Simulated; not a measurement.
# Al2O3 (R-3c):Ni_Al, thermodynamic levels from a 80-atom cell, part 2 of 2

Aim: at which Fermi levels does Ni_Al in Al2O3 (R-3c) change its charge? The model is a cell of 80 host atoms with 1 Al taken out and 1 Ni put in.

Place-levels on PBEsol runs: charge-transition levels and formation energies with image-charge correction and potential alignment at the atomic sites; PAW set soft_1.

So far: Set-up; Charge states; Levels against the band edges, PBEsol.

### 3. Levels against the band edges, PBEsol (continued)

Levels between the charges placed, in eV above the valence top:

```csv
,gap (eV),(+1/0),(0/−1),(−1/−2)
PBEsol,6.04,1.36,2.15,5.57
```

Corrections by state:

```csv
charge,moment (μB),image terms and alignment (eV),band filling (eV),ε used,"over the lowest of its charge, as the program ranks them, band filling apart (eV)"
+1,0.0,0.321,-,"principal values (9.66, 9.66, 11.75)",0.000
0,1.0,0.000,-,-,0.000
−1,2.0,0.126,-,"principal values (9.66, 9.66, 11.75)",0.000
−2,1.0,0.746,-,"principal values (9.66, 9.66, 11.75)",0.000
+1,2.0,0.307,-,"principal values (9.66, 9.66, 11.75)",1.224
+1,4.0,0.297,-,"principal values (9.66, 9.66, 11.75)",2.030
0,3.0,0.000,-,-,0.718
−1,0.0,0.132,-,"principal values (9.66, 9.66, 11.75)",1.039
```

The charged structures listed were also run neutral, and place-levels reads from each pair, by the potential or the spins, how wide the charge is by which they differ; that can be the carrier of either run.

```csv
charge,rms radius (Å),spread where it is widest against the cell (Å),wide from (Å),reading
+1,2.3,1.31,1.36,narrow
−1,2.3,1.33,1.36,narrow
−2,2.2,1.32,1.36,narrow
```

The neutral runs of these pairs need not share the spin of the lowest neutral state, and very wide values only mean spread over the cell.

From the program's caveats on the states, each cut to its opening words:

- charge −2 (1 μB): it parts from the run that its charge is read beside by 2 carriers, of which the mean alone is read, by its potential at epsilon [3.29, 3.29, 3.26], taken for [...]
- charge −2 (1 μB): its displacements don't fall off away from the defect: farther atoms stand 0.014 Å off the host's places
- charge +1 (2 μB), +1 (4 μB): it parts from the run at its places by a charge that spreads by about 1.5 Å along one vector (1.4 Å or more is wide), by its potential at epsilon [3.29, 3.29, [...]
- charge +1 (2 μB): its moments are held at its close (magnetization.spin_locking), by a field of 0.391 eV a Bohr magneton, and its energy and levels are of the state that this [...]
- charge +1 (4 μB): its moments are held at its close (magnetization.spin_locking), by a field of 0.255 eV a Bohr magneton, and its energy and levels are of the state that this [...]
- charge 0 (3 μB): its moments are held at its close (magnetization.spin_locking), by a field of 0.152 eV a Bohr magneton, and its energy and levels are of the state that this [...]

The host's formation energy from the elements is -3.093 eV per atom; it sets how far the chemical potentials can move.

Limit set by the element alone; other compounds of these elements are not counted. Chemical potentials from the elements' reference states: Al 0.00 eV, O -5.15 eV, Ni 0.00 eV. Formation energy by charge state (Al-rich; gap 6.04 eV):

```csv
charge,at valence top (eV),at conduction bottom (eV),correction included (eV)
+1,4.96,11.00,0.32
0,6.32,6.32,0.00
−1,8.47,2.43,0.13
−2,14.03,1.96,0.75
```

```csv
Fermi level (eV),lowest formation energy (eV)
0.00,4.96
0.55,5.51
1.10,6.06
1.65,6.32
2.19,6.27
2.74,5.72
3.30,5.17
3.84,4.62
4.39,4.07
4.94,3.53
5.49,2.98
6.04,1.96
```

Limit set by the element alone; other compounds of these elements are not counted. Chemical potentials from the elements' reference states: O 0.00 eV, Al -7.73 eV, Ni 0.00 eV. Formation energies (O-rich), with the Fermi level at the valence top and at the conduction bottom (gap 6.04 eV):

```csv
charge,at valence top (eV),at conduction bottom (eV),correction included (eV)
+1,-2.77,3.26,0.32
0,-1.41,-1.41,0.00
−1,0.73,-5.30,0.13
−2,6.30,-5.78,0.75
```

```tsv
Fermi level (eV)	lowest formation energy (eV)
0.00	-2.77
0.55	-2.23
1.10	-1.68
1.65	-1.41
2.19	-1.46
2.74	-2.01
3.30	-2.56
3.84	-3.11
4.39	-3.66
4.94	-4.21
5.49	-4.75
6.04	-5.78
```

### 4. The same at the relaxations' own k-points

The relaxations' own energies give the levels at their sampling, for comparison.

Contents of levels.relax_mesh.yaml:

```yaml
host:
  run: host.relax.run
states: [qm2_M1.relax.run, qm1.relax.run, qm1_M2.relax.run, q0_M1.relax.run, q0_M3.relax.run, qp1.relax.run, qp1_M4.relax.run, qp1_M2.relax.run]
chemical_potentials:
  Al:
    energy: -524.554572
    dataset: <sha256 of the dataset>
  Ni:
    energy: -5804.977605
    dataset: "<sha256 of the dataset>"
```

Run with:

```bash
> dft place-levels levels.relax_mesh.yaml -- --threads 4 --pin off --max-ram 15073MiB
```

Output:

```text
(+1/0) 1.369 eV above the valence edge, 4.667 eV under the conduction edge
(0/-1) 2.156 eV above the valence edge, 3.880 eV under the conduction edge
(-1/-2) 5.558 eV above the valence edge, 0.479 eV under the conduction edge
formation energy of charge +1: +4.927 eV with the Fermi level at the valence edge
formation energy of charge 0: +6.296 eV with the Fermi level at the valence edge
formation energy of charge -1: +8.453 eV with the Fermi level at the valence edge
formation energy of charge -2: +14.010 eV with the Fermi level at the valence edge
  edges by pbesol, gap 6.036 eV; the host is sampled to repeats of 9.55 Å
[... the lines on each state left out ...]
```

Wall time 0.28 s (4 threads of Arm Neoverse V1, shared host).

Levels between neighbouring charges, in eV above the valence top:

```csv
,gap (eV),(+1/0),(0/−1),(−1/−2)
"one point at (¼, ¼, ¼)",6.04,1.37,2.16,5.56
a 2×2×2 shifted mesh,6.04,1.36,2.15,5.57
```

Going from one point at (¼, ¼, ¼) to a 2×2×2 shifted mesh moves the levels that carry no band-filling term by up to 0.01 eV and formation energies against the elements by up to 0.03 eV.

### 5. Results

| Item | Value |
| --- | --- |
| gap of the host | 6.04 eV (PBEsol) |
| level (plus 1/0) | 1.36 eV above the valence top |
| level (0/minus 1) | 2.15 eV above the valence top |
| level (minus 1/minus 2) | 5.57 eV above the valence top |
| lowest of the charges placed, just above the valence top (0.02 eV) | +1 |
| lowest of the charges placed, just below the conduction bottom (0.02 eV) | −2 |
| lowest formation energy at mid-gap of the charges run, Al-rich | 5.45 eV |
| lowest formation energy at mid-gap of the charges run, O-rich | -2.28 eV |

**Reading.** Of the charges placed (−2, −1, 0 and +1), the lowest changes at 1.36 eV (+1/0), 2.15 eV (0/−1) and 5.57 eV (−1/−2) above the valence top, in a gap of 6.04 eV. (−1/−2) lies nearer to a band edge than the share of the finite-size correction in it (0.62 eV), and that correction holds for a localised charge alone. Charges above +1 and below −2 were not placed, so these runs say nothing of levels that involve them. States placed: +1 at 0 μB, 2 μB and 4 μB; 0 at 1 μB and 3 μB; −1 at 2 μB and 0 μB; −2 at 1 μB. Other spin states or structures, where not listed, weren't placed. Ni is taken at its element; compounds, which aren't counted here, bound the chemical potentials and would shift these formation energies. The lowest formation energy (O-rich) is negative across the gap, so the defect would form by itself: these chemical potentials lie beyond what competing compounds allow, or the host is unstable against it. Going from one point at (¼, ¼, ¼) to a 2×2×2 shifted mesh moves the levels that carry no band-filling term by up to 0.01 eV and formation energies against the elements by up to 0.03 eV. What this leaves open: PBEsol makes the gap too small and tends to spread out bound carriers; where a gas molecule sets a chemical potential or the host's formation energy, its binding is uncorrected; force components of up to 0.15 eV/Å remain in a run at the final settings.

Comparison with the measured values:

| quantity | measured | PBEsol |
| --- | --- | --- |
| band gap (least gap of the host; the measured gap is an optical one, which needn't be the least gap) (eV) | 8.7 | 6.04 (-2.66 eV) |

Measured values from pmc:5906618 (2018).

Verdict: The band gap is off by -2.66 eV: a clear miss. Local and semilocal functionals usually give gaps below the measured ones. An optical gap can lie under the band gap by the exciton's binding. Zero-point and thermal motion shift the measured gap.

[Logs are printed without paths, hosts, clocks, repeated set-up lines and the standing remarks that a program may print on its own settings, such as how far it seeks lower states.]

[Hosts, paths, dates, database ids (printed as entryN), source tags and the programs' standing remarks are cut or masked in the printed files.]

[Where a table of states has a column of steps, it counts the stored structures, which are thinned; the runs took as many ionic steps or more.]

[A defect's name tells the site on which it was built; relaxed atoms can leave that site.]

[For some hosts the program warned that the k-mesh of the response run may be too coarse for force constants and the static dielectric constant; such warnings are not shown here.]
